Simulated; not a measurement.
## GaP (F-43m): in-plane stress against strain, fitted and tested on a withheld row

System: GaP (F-43m), 1 P and 1 Ga in the cell. From the study “GaP (F-43m) under biaxial strain in the (111) plane”.

Method: DFT LDA, scalar-relativistic, plane waves, PAW; PAW set soft_1. Settings shared by all rows: cutoff 420 eV. The PAW files were made for PBE; the program adapts parts of them to the functional of the run, but their partial waves stay those of PBE, an approximation that was not tested in this session. Only the zone centre was solved, so an instability at another wavevector cannot show here.

Stress is positive in compression; energies are extrapolated to zero smearing, and E0 is that at rest; the axis is the normal of the plane; the edges not held and the atoms are relaxed in each cell.

Results; the value marked ? is withheld:

```tsv
strain (%)	in-plane stress (GPa)
-4	9.51
-3	6.91
-2	4.46
-1	2.16
0	0.00
1	-2.00
2	?
3	-5.55
4	-7.09
```

Q: Choose a law, fit it, and give the withheld in-plane stress (strain = 2 %).

**Law.** Hooke's law makes the stress proportional to the strain at first, and higher-order elasticity bends the line, so a cubic is fitted; stress is positive in compression. In symbols, σ = c0 + c1 x + c2 x² + c3 x³, x in %, with in-plane stress in GPa.

**Fit.** Least squares on 8 rows gives c0 = 0.0024514, c1 = -2.0792, c2 = 0.07543 and c3 = 2.6760e-4.

```tsv
strain (%)	computed	fit	computed − fit
-4	9.51	9.509	0.001
-3	6.91	6.912	-0.002
-2	4.46	4.460	0.000
-1	2.16	2.157	0.003
0	0.00	0.002	-0.002
1	-2.00	-2.001	0.001
3	-5.55	-5.549	-0.001
4	-7.09	-7.090	0.000
```

The slope at zero strain gives a biaxial modulus of −100 c1 = 208 GPa in the (111) plane.

**Prediction.** At strain = 2 % the law predicts -3.852 GPa. The computed value is -3.85 GPa, within one unit of its last digit of the prediction. The row lies between fitted rows, so this is an interpolation. The miss is of the size of the rounding of the printed values.

Measured cost of this study's runs, whether or not they are used above (LDA, GaP, 2 atoms, cutoff 420 eV), all on 4 threads of Intel Xeon 6975P-C (Granite Rapids), shared host:

| run | k-mesh | runs | wall time |
| --- | --- | --- | --- |
| cell relaxation | 8×8×8 | 1 | 2.4 s |
| cell relaxation | 12×12×12 | 9 | 1.4 to 6.9 s each |
| DFPT phonons | 12×12×12 | 9 | 17 to 23 s each |

[Logs are printed without paths, hosts, clocks, repeated set-up lines and the standing remarks that a program may print on its own settings, such as how far it seeks lower states.]

[Hosts, paths, dates, database ids (printed as entryN), source tags and the programs' standing remarks are cut or masked in the printed files.]
